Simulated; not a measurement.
## The vacancy V_N in GaN (P6_3mc) at charge +1

How does the lattice of GaN (P6_3mc) respond to V_N at charge +1, and which states lie at the filling edge? The model is a cell of 72 host atoms with 1 N taken out.

Program: an electronic-structure code. Level of theory: plane-wave PAW DFT, r2SCAN and HSE06; relaxation and single points of a defect supercell at fixed charge in a uniform background. Results are calculated unless marked as measured.

Report form: the programs' logs are mostly left out.

**1. The starting structure**

The cell holds 71 atoms: 36 Ga and 35 N. Its edges and angles: a = 9.550 Å, b = 9.550 Å, c = 10.368 Å, α = 90.0°, β = 90.0°, γ = 120.0°. It derives from GaN (space group P6_3mc). Nearest the centre at fractional (0.556, 0.444, 0.438): Ga57 at 1.95 Å, Ga26 at 1.95 Å, Ga34 at 1.95 Å, Ga33 at 1.95 Å, N59 at 3.18 Å, N28 at 3.18 Å, N35 at 3.18 Å, N32 at 3.18 Å. The cell carries charge +1.

As a file:

```xyz
71
Lattice="9.5498 0.0000 0.0000 -4.7749 8.2704 0.0000 0.0000 0.0000 10.3677" Properties=species:S:1:pos:R:3 pbc="T T T"
Ga    1.5916    0.9189    2.5873
Ga    0.0000    1.8378    5.1792
N     1.5916    0.9189    4.5405
N     0.0000    1.8378    1.9486
Ga    1.5916    0.9189    7.7711
Ga    0.0000    1.8378   10.3630
N     1.5916    0.9189    9.7243
N     0.0000    1.8378    7.1324
Ga    0.0000    3.6757    2.5873
Ga   -1.5917    4.5947    5.1792
N     0.0000    3.6757    4.5405
N    -1.5917    4.5947    1.9486
Ga    0.0000    3.6757    7.7711
Ga   -1.5917    4.5947   10.3630
N     0.0000    3.6757    9.7243
N    -1.5917    4.5947    7.1324
Ga   -1.5917    6.4325    2.5873
Ga   -3.1833    7.3515    5.1792
N    -1.5917    6.4325    4.5405
N    -3.1833    7.3515    1.9486
Ga   -1.5917    6.4325    7.7711
Ga   -3.1833    7.3515   10.3630
N    -1.5917    6.4325    9.7243
N    -3.1833    7.3515    7.1324
Ga    4.7750    0.9189    2.5873
Ga    3.1832    1.8378    5.1792
N     4.7750    0.9189    4.5405
N     3.1832    1.8378    1.9486
Ga    4.7750    0.9189    7.7711
Ga    3.1832    1.8378   10.3630
N     4.7750    0.9189    9.7243
N     3.1832    1.8378    7.1324
Ga    3.1833    3.6757    2.5873
Ga    1.5916    4.5947    5.1792
N     1.5916    4.5947    1.9486
Ga    3.1833    3.6757    7.7711
Ga    1.5916    4.5947   10.3630
N     3.1833    3.6757    9.7243
N     1.5916    4.5947    7.1324
Ga    1.5917    6.4325    2.5873
Ga    0.0000    7.3515    5.1792
N     1.5917    6.4325    4.5405
N     0.0000    7.3515    1.9486
Ga    1.5917    6.4325    7.7711
Ga    0.0000    7.3515   10.3630
N     1.5917    6.4325    9.7243
N     0.0000    7.3515    7.1324
Ga    7.9582    0.9189    2.5873
Ga    6.3666    1.8378    5.1792
N     7.9582    0.9189    4.5405
N     6.3666    1.8378    1.9486
Ga    7.9582    0.9189    7.7711
Ga    6.3666    1.8378   10.3630
N     7.9582    0.9189    9.7243
N     6.3666    1.8378    7.1324
Ga    6.3666    3.6757    2.5873
Ga    4.7749    4.5947    5.1792
N     6.3666    3.6757    4.5405
N     4.7749    4.5947    1.9486
Ga    6.3666    3.6757    7.7711
Ga    4.7749    4.5947   10.3630
N     6.3666    3.6757    9.7243
N     4.7749    4.5947    7.1324
Ga    4.7749    6.4325    2.5873
Ga    3.1833    7.3515    5.1792
N     4.7749    6.4325    4.5405
N     3.1833    7.3515    1.9486
Ga    4.7749    6.4325    7.7711
Ga    3.1833    7.3515   10.3630
N     4.7749    6.4325    9.7243
N     3.1833    7.3515    7.1324
```

Screening for the image-charge correction: ε∞ = (5.83, 5.83, 6.02), ε0 = (10.10, 10.10, 11.19), computed on the host (DFPT, PBEsol).

The cell's shortest repeat is 9.5 Å.

**2. Relaxing the atoms, r2SCAN**

Each atom starts 0.05 Å or so off its site in a random direction: a symmetric start keeps its symmetry, and would miss off-centre moves and Jahn–Teller distortions. Forces are taken at one point at (¼, ¼, ¼). The cell holds 1 electron fewer than the neutral one, with a uniform background that keeps it neutral on the whole.

Input file qp1.relax/input.yaml:

```yaml
crystal:
  lattice:
    - [3.18327261, 0.0, 0.0]
    - [-1.5916363, 2.75679494, 0.0]
    - [0.0, 0.0, 5.18383173]
  atoms:
    - { symbol: Ga, position: [0.666667, 0.333333, 0.499106] }
    - { symbol: Ga, position: [0.333333, 0.666667, 0.999106] }
    - { symbol: "N", position: [0.666667, 0.333333, 0.875894] }
    - { symbol: "N", position: [0.333333, 0.666667, 0.375894] }
  supercell: [3, 3, 2]
  defects: [{ vacancy: 34 }]
total_charge: 1
basis:
  ecutwfc: 500
  xc_grid: 2
hamiltonian:
  xc: r2scan
  pseudopotentials: { kind: paw, paw: { folder: soft_1 } }
kpoints:
  mp_grid: { grid: [1, 1, 1], shift: [0.25, 0.25, 0.25] }
scf:
  occupations: { method: fixed }
  max_iter: 80
output:
  forces: true
  charged_corrections:
    epsilon: [5.83, 5.83, 6.02]
    static_epsilon: [10.1, 10.1, 11.19]
    defect_position: [0.555556, 0.444444, 0.437947]
relax:
  f_tol: 0.02
  max_steps: 60
  random_displacement: { amplitude: 0.05, seed: 2139 }
checkpoint:
  write: "../qp1.relax.run"
  compress: false
  write_wavefunctions: true
  write_every: 100000
```

On the command line:

```bash
dft run input.yaml --threads 32 --pin off --max-ram 84787MiB --backend cuda --events-out ev --progress --plain --runs-dir out --max-vram 78GiB
```

Wall time 5.8 s (1 × NVIDIA GB200 with 32 threads of Arm Neoverse V2, shared host); peak memory 1.8 GiB.

Relaxation path:

| step | energy less that of the first step (eV) | largest force component (eV/Å) |
| --- | --- | --- |
| 1 | 0.0000 | 1.6919 |
| 2 | -1.5529 | 0.7992 |
| 3 | -2.0407 | 0.0883 |
| 4 | -2.0414 | 0.0396 |
| 5 | -2.0436 | 0.0250 |
| 6 | -2.0439 | 0.0146 |

The atoms that moved most (Å, from the sites as typed, ahead of the random displacement, the mean shift of all atoms taken out):

| atom | dx | dy | dz | length |
| --- | --- | --- | --- | --- |
| Ga33 | -0.002 | 0.001 | -0.028 | 0.028 |
| N59 | -0.004 | -0.003 | 0.025 | 0.025 |
| N28 | 0.000 | 0.005 | 0.024 | 0.024 |
| Ga57 | 0.018 | 0.012 | 0.008 | 0.023 |
| Ga26 | -0.001 | -0.021 | 0.008 | 0.023 |
| N39 | 0.011 | -0.006 | -0.014 | 0.019 |
| N32 | 0.000 | 0.012 | -0.012 | 0.017 |
| N35 | 0.004 | -0.002 | 0.017 | 0.017 |

The largest force component ends at 0.0146 eV/Å, within the tolerance of 0.02 eV/Å. The energy fell by 2.04 eV, counted from the randomly displaced start.

Neighbours of the ideal centre at the end:

| atom | distance (Å) |
| --- | --- |
| Ga34 | 1.946 |
| Ga26 | 1.965 |
| Ga57 | 1.970 |
| Ga33 | 1.984 |
| N39 | 3.156 |
| N32 | 3.157 |
| N28 | 3.157 |
| N59 | 3.158 |
| N63 | 3.160 |
| N35 | 3.164 |
| N27 | 3.169 |
| N11 | 3.169 |
| N3 | 3.171 |
| N58 | 3.171 |
| N42 | 3.173 |
| N66 | 3.177 |

**3. Single point on the relaxed structure**

The relaxed structure is kept and the sampling changed to a 2×2×2 shifted mesh. This run also reports how far each state near the gap is spread.

The sampling is now a 2×2×2 shifted mesh.

Input file qp1.semi/input.yaml:

```yaml
crystal:
  checkpoint: "../qp1.relax.run"
  host: checkpoint
total_charge: 1
basis:
  ecutwfc: 500
  xc_grid: 2
hamiltonian:
  xc: r2scan
  pseudopotentials: { kind: paw, paw: { folder: soft_1 } }
kpoints:
  mp_grid: { grid: [2, 2, 2], shift: [0.5, 0.5, 0.5] }
scf:
  occupations: { method: fixed }
  max_iter: 80
output:
  forces: true
  charged_corrections:
    epsilon: [5.83, 5.83, 6.02]
    static_epsilon: [10.1, 10.1, 11.19]
    defect_position: [0.555556, 0.444444, 0.437947]
  eigenvalues: true
  eigenstates: { localisation: true }
checkpoint:
  read: "../qp1.relax.run"
  write: "../qp1.semi.run"
  compress: false
  write_wavefunctions: false
  write_every: 100000
```

Run time: 3.2 s. Hardware: 1 × NVIDIA GB200 with 32 threads; peak memory 1.7 GiB; 26 s of CPU time.

Under r2SCAN at a 2×2×2 shifted mesh the largest force component on this structure is 0.07 eV/Å.

From eigenstates.tsv, first k-point; energies on the run's zero. The participation number counts the atoms that a state is spread over, of 71; bands count from 0.

| spin | band | energy (eV) | occupation | participation | largest share on | share |
| --- | --- | --- | --- | --- | --- | --- |
| both | 315 | 8.703 | 2.00 | 41.1 | N38 | 0.05 |
| both | 316 | 8.726 | 2.00 | 42.0 | N62 | 0.05 |
| both | 317 | 8.792 | 2.00 | 39.9 | N43 | 0.04 |
| both | 318 | 8.973 | 2.00 | 42.6 | N54 | 0.04 |
| both | 319 | 9.028 | 2.00 | 41.2 | N23 | 0.04 |
| both | 320 | 9.283 | 2.00 | 18.2 | Ga34 | 0.11 |
| both | 321 | 12.266 | 0.00 | 11.3 | Ga57 | 0.20 |
| both | 322 | 12.579 | 0.00 | 10.5 | Ga33 | 0.26 |
| both | 323 | 12.636 | 0.00 | 10.2 | Ga34 | 0.25 |
| both | 324 | 13.544 | 0.00 | 64.0 | Ga57 | 0.04 |
| both | 325 | 14.187 | 0.00 | 60.6 | N47 | 0.03 |

Under r2SCAN at the first k-point of a 2×2×2 shifted mesh, the highest filled state is spread over 18 of 71 atoms, and the lowest empty one, 2.98 eV above it, is spread over 11 of 71 atoms.

**4. Geometry, HSE06**

A change of functional changes the forces, most of all where a carrier localises, so the structure is relaxed again under HSE06.

The sampling is now one point at (¼, ¼, ¼).

Input file qp1.hrelax/input.yaml:

```yaml
crystal:
  checkpoint: "../qp1.relax.run"
  host: checkpoint
total_charge: 1
basis:
  ecutwfc: 420
  xc_grid: 2
hamiltonian:
  xc: hse06
  pseudopotentials: { kind: paw, paw: { folder: soft_1 } }
kpoints:
  mp_grid: { grid: [1, 1, 1], shift: [0.25, 0.25, 0.25] }
scf:
  occupations: { method: fixed }
  max_iter: 80
output:
  forces: true
  charged_corrections:
    epsilon: [5.83, 5.83, 6.02]
    static_epsilon: [10.1, 10.1, 11.19]
    defect_position: [0.555556, 0.444444, 0.437947]
relax:
  f_tol: 0.03
  max_steps: 40
  escape_saddle: false
checkpoint:
  write: "../qp1.hrelax.run"
  compress: false
  write_wavefunctions: true
  write_every: 100000
```

It took 16 s on 1 × NVIDIA GB200 with 32 threads; peak memory 2.5 GiB.

The steps of the relaxation:

| step | energy less that of the first step (eV) | largest force component (eV/Å) |
| --- | --- | --- |
| 1 | 0.0000 | 0.1349 |
| 2 | -0.0021 | 0.0342 |
| 3 | -0.0026 | 0.0164 |

The atoms that moved most (Å):

| atom | dx | dy | dz | length |
| --- | --- | --- | --- | --- |
| Ga33 | 0.001 | 0.000 | -0.014 | 0.014 |
| Ga34 | -0.007 | 0.004 | 0.004 | 0.009 |
| Ga26 | 0.000 | -0.008 | 0.003 | 0.008 |
| Ga57 | 0.007 | 0.004 | 0.003 | 0.008 |

The largest force component ends at 0.0164 eV/Å, within the tolerance of 0.03 eV/Å. The energy fell by 0.00 eV.

The atoms nearest to the centre after the run:

| atom | distance (Å) |
| --- | --- |
| Ga34 | 1.955 |
| Ga26 | 1.973 |
| Ga57 | 1.978 |
| Ga33 | 1.999 |
| N39 | 3.158 |
| N32 | 3.158 |
| N28 | 3.159 |
| N59 | 3.160 |
| N63 | 3.161 |
| N35 | 3.165 |
| N27 | 3.169 |
| N11 | 3.169 |
| N58 | 3.171 |
| N42 | 3.172 |
| N3 | 3.172 |
| N66 | 3.177 |

**5. Single point on the relaxed structure**

This run also reports how far each state near the gap is spread.

Input file qp1.hyb/input.yaml:

```yaml
crystal:
  checkpoint: "../qp1.hrelax.run"
  host: checkpoint
total_charge: 1
basis:
  ecutwfc: 420
  xc_grid: 2
hamiltonian:
  xc: hse06
  pseudopotentials: { kind: paw, paw: { folder: soft_1 } }
kpoints:
  mp_grid: { grid: [1, 1, 1], shift: [0.25, 0.25, 0.25] }
scf:
  occupations: { method: fixed }
  max_iter: 80
output:
  forces: true
  charged_corrections:
    epsilon: [5.83, 5.83, 6.02]
    static_epsilon: [10.1, 10.1, 11.19]
    defect_position: [0.555556, 0.444444, 0.437947]
  eigenvalues: true
  eigenstates: { localisation: true }
checkpoint:
  read: "../qp1.hrelax.run"
  write: "../qp1.hyb.run"
  compress: false
  write_wavefunctions: false
  write_every: 100000
```

The job ended after 6.8 s (1 × NVIDIA GB200 with 32 threads; peak memory 2.3 GiB).

Under HSE06 at one point at (¼, ¼, ¼), the highest filled state is spread over 15 of 71 atoms, and the lowest empty one, 3.59 eV above it, is spread over 11 of 71 atoms.

**6. A variation**

A result that moves with a numerical setting isn't converged in it, so settings are changed against the first run's last step.

Input file qp1.relax.try0/input.yaml:

```yaml
crystal:
  lattice:
    - [9.54981782, 0.0, 0.0]
    - [-4.77490891, 8.27038483, 0.0]
    - [0.0, 0.0, 10.36766346]
  atoms:
    - { symbol: Ga, position: [0.221469, 0.110695, 0.249103] }
    - { symbol: Ga, position: [0.110662, 0.221897, 0.499787] }
    - { symbol: "N", position: [0.223363, 0.112534, 0.437564] }
    - { symbol: "N", position: [0.111516, 0.222175, 0.187405] }
    - { symbol: Ga, position: [0.221935, 0.111189, 0.749397] }
    - { symbol: Ga, position: [0.111004, 0.222631, 0.998912] }
    - { symbol: "N", position: [0.222687, 0.111748, 0.9377] }
    - { symbol: "N", position: [0.111397, 0.222211, 0.68762] }
    - { symbol: Ga, position: [0.221479, 0.443688, 0.24856] }
    - { symbol: Ga, position: [0.111909, 0.556798, 0.499794] }
    - { symbol: "N", position: [0.223536, 0.444169, 0.437375] }
    - { symbol: "N", position: [0.111398, 0.555516, 0.187647] }
    - { symbol: Ga, position: [0.222135, 0.444006, 0.749107] }
    - { symbol: Ga, position: [0.111246, 0.556234, 0.998883] }
    - { symbol: "N", position: [0.222573, 0.445092, 0.937447] }
    - { symbol: "N", position: [0.111456, 0.555594, 0.687509] }
    - { symbol: Ga, position: [0.222682, 0.777807, 0.248761] }
    - { symbol: Ga, position: [0.111769, 0.888906, 0.499785] }
    - { symbol: "N", position: [0.22246, 0.778067, 0.437396] }
    - { symbol: "N", position: [0.111526, 0.888932, 0.187819] }
    - { symbol: Ga, position: [0.222663, 0.777917, 0.749716] }
    - { symbol: Ga, position: [0.111225, 0.889289, 0.999095] }
    - { symbol: "N", position: [0.222236, 0.778295, 0.937738] }
    - { symbol: "N", position: [0.111523, 0.88905, 0.687575] }
    - { symbol: Ga, position: [0.556663, 0.110927, 0.248618] }
    - { symbol: Ga, position: [0.443352, 0.219906, 0.500007] }
    - { symbol: "N", position: [0.5563, 0.113006, 0.437409] }
    - { symbol: "N", position: [0.445046, 0.223045, 0.189939] }
    - { symbol: Ga, position: [0.556573, 0.111287, 0.749353] }
    - { symbol: Ga, position: [0.444344, 0.222702, 0.999195] }
    - { symbol: "N", position: [0.555238, 0.111943, 0.937666] }
    - { symbol: "N", position: [0.445478, 0.223921, 0.686437] }
    - { symbol: Ga, position: [0.555642, 0.444793, 0.246566] }
    - { symbol: Ga, position: [0.444643, 0.556032, 0.499059] }
    - { symbol: "N", position: [0.444972, 0.555518, 0.18922] }
    - { symbol: Ga, position: [0.555908, 0.444767, 0.750509] }
    - { symbol: Ga, position: [0.444285, 0.556123, 0.998802] }
    - { symbol: "N", position: [0.555504, 0.444933, 0.93838] }
    - { symbol: "N", position: [0.445539, 0.555115, 0.686277] }
    - { symbol: Ga, position: [0.556803, 0.778975, 0.248534] }
    - { symbol: Ga, position: [0.443747, 0.888512, 0.499807] }
    - { symbol: "N", position: [0.556349, 0.777083, 0.437227] }
    - { symbol: "N", position: [0.444943, 0.889056, 0.187679] }
    - { symbol: Ga, position: [0.556636, 0.778536, 0.749207] }
    - { symbol: Ga, position: [0.444328, 0.889364, 0.998918] }
    - { symbol: "N", position: [0.555355, 0.777917, 0.937612] }
    - { symbol: "N", position: [0.444926, 0.889148, 0.687503] }
    - { symbol: Ga, position: [0.889312, 0.111172, 0.248593] }
    - { symbol: Ga, position: [0.778409, 0.222155, 0.499939] }
    - { symbol: "N", position: [0.889075, 0.111427, 0.437275] }
    - { symbol: "N", position: [0.778099, 0.222234, 0.18739] }
    - { symbol: Ga, position: [0.889333, 0.111289, 0.749618] }
    - { symbol: Ga, position: [0.777841, 0.22267, 0.998893] }
    - { symbol: "N", position: [0.88886, 0.111628, 0.937629] }
    - { symbol: "N", position: [0.778229, 0.222387, 0.687666] }
    - { symbol: Ga, position: [0.88953, 0.443735, 0.24851] }
    - { symbol: Ga, position: [0.780654, 0.557269, 0.499999] }
    - { symbol: "N", position: [0.887508, 0.444175, 0.437213] }
    - { symbol: "N", position: [0.777432, 0.555433, 0.189995] }
    - { symbol: Ga, position: [0.889324, 0.444012, 0.74945] }
    - { symbol: Ga, position: [0.777707, 0.556174, 0.999221] }
    - { symbol: "N", position: [0.888595, 0.445311, 0.937784] }
    - { symbol: "N", position: [0.776772, 0.555147, 0.686521] }
    - { symbol: Ga, position: [0.889786, 0.779029, 0.249135] }
    - { symbol: Ga, position: [0.77859, 0.889863, 0.499777] }
    - { symbol: "N", position: [0.88812, 0.777287, 0.437543] }
    - { symbol: "N", position: [0.778309, 0.888952, 0.187434] }
    - { symbol: Ga, position: [0.88945, 0.778739, 0.749423] }
    - { symbol: Ga, position: [0.777868, 0.88955, 0.998958] }
    - { symbol: "N", position: [0.8887, 0.777791, 0.937781] }
    - { symbol: "N", position: [0.77831, 0.889175, 0.687643] }
  host:
    repeats: [3, 3, 2]
    atoms:
      - { symbol: Ga, position: [0.666667, 0.333333, 0.499106] }
      - { symbol: Ga, position: [0.333333, 0.666667, 0.999106] }
      - { symbol: "N", position: [0.666667, 0.333333, 0.875894] }
      - { symbol: "N", position: [0.333333, 0.666667, 0.375894] }
total_charge: 1
basis:
  ecutwfc: 500
  xc_grid: 3
hamiltonian:
  xc: r2scan
  pseudopotentials: { kind: paw, paw: { folder: soft_1 } }
kpoints:
  mp_grid: { grid: [1, 1, 1], shift: [0.25, 0.25, 0.25] }
scf:
  occupations: { method: fixed }
  mixing: { algorithm: anderson, beta: 0.2 }
  max_iter: 80
output:
  forces: true
  charged_corrections:
    epsilon: [5.83, 5.83, 6.02]
    static_epsilon: [10.1, 10.1, 11.19]
    defect_position: [0.555556, 0.444444, 0.437947]
  eigenvalues: true
```

It took 2.6 s on 1 × NVIDIA GB200 with 32 threads; peak memory 1.4 GiB.

The change under test: basis.xc_grid = 3 (was 2), scf.mixing.algorithm = "anderson" and scf.mixing.beta = 0.2. Keys that steer the run, such as step limits, occupations and the start, can differ too, as the input shows.

The energy moves by 0.003 eV against the sound run on this structure.

From the caveats of place-levels on the HSE06 run of this state at one point at (¼, ¼, ¼), each cut to its opening words:

- charge +1: how wide its charge is, is not read beside other atoms or cores, and a band state would take no correction

**7. Outcome**

```json
{
 "charge": "+1",
 "total moment": "none, the run has no spin polarisation",
 "energy gained in the first finished relaxation of this state as set up": "2.04 eV, from the randomly displaced start",
 "largest displacement from the ideal sites (HSE06)": "0.04 Å, counted against the far atoms",
 "atoms nearest to the centre (HSE06)": "Ga 1.96, Ga 1.97, Ga 1.98, Ga 2.00, N 3.16, N 3.16, N 3.16, N 3.16, N 3.16, N 3.16, N 3.17, N 3.17, N 3.17, N 3.17 Å",
 "correction by place-levels, image charge and alignment (HSE06)": "0.09 eV",
 "highest filled state at the first k-point (r2SCAN, 2×2×2 shifted mesh)": "spread over 18 of 71 atoms",
 "lowest empty state at the first k-point (r2SCAN, 2×2×2 shifted mesh)": "2.98 eV above it, spread over 11 of 71 atoms",
 "highest filled state at the first k-point (HSE06, one point at (¼, ¼, ¼))": "spread over 15 of 71 atoms",
 "lowest empty state at the first k-point (HSE06, one point at (¼, ¼, ¼))": "3.59 eV above it, spread over 11 of 71 atoms"
}
```

**Reading.** At charge +1 the cell relaxes by 2.04 eV from its start (a figure that depends in part on that start) in its first finished relaxation; after the last one (HSE06) atoms stand up to 0.04 Å from the ideal sites; at the first k-point (r2SCAN, 2×2×2 shifted mesh) the highest filled state is spread over 18 of 71 atoms and the lowest empty one lies 2.98 eV above it. place-levels (HSE06) holds charge +1 at 0 μB, and puts (+2/+1) at 0.44 eV and (+1/0) at 2.96 eV above the valence top, with a gap of 3.20 eV. The energy fell by 2.044 eV from the randomly displaced start; against the sites as typed, Ga33 ends farthest off, by 0.03 Å, once the mean shift is taken out. Under HSE06, first to last step the energy falls by 0.003 eV; the largest move, 0.014 Å, is that of Ga33. Limits (HSE06 results): one k-point off the zone centre stands for the whole zone.

[Logs are printed without paths, hosts, clocks, repeated set-up lines and the standing remarks that a program may print on its own settings, such as how far it seeks lower states.]

[Hosts, paths, dates, database ids (printed as entryN), source tags and the programs' standing remarks are cut or masked in the printed files.]

[A defect's name tells the site on which it was built; relaxed atoms can leave that site.]

[For some hosts the program warned that the k-mesh of the response run may be too coarse for force constants and the static dielectric constant; such warnings are not shown here.]
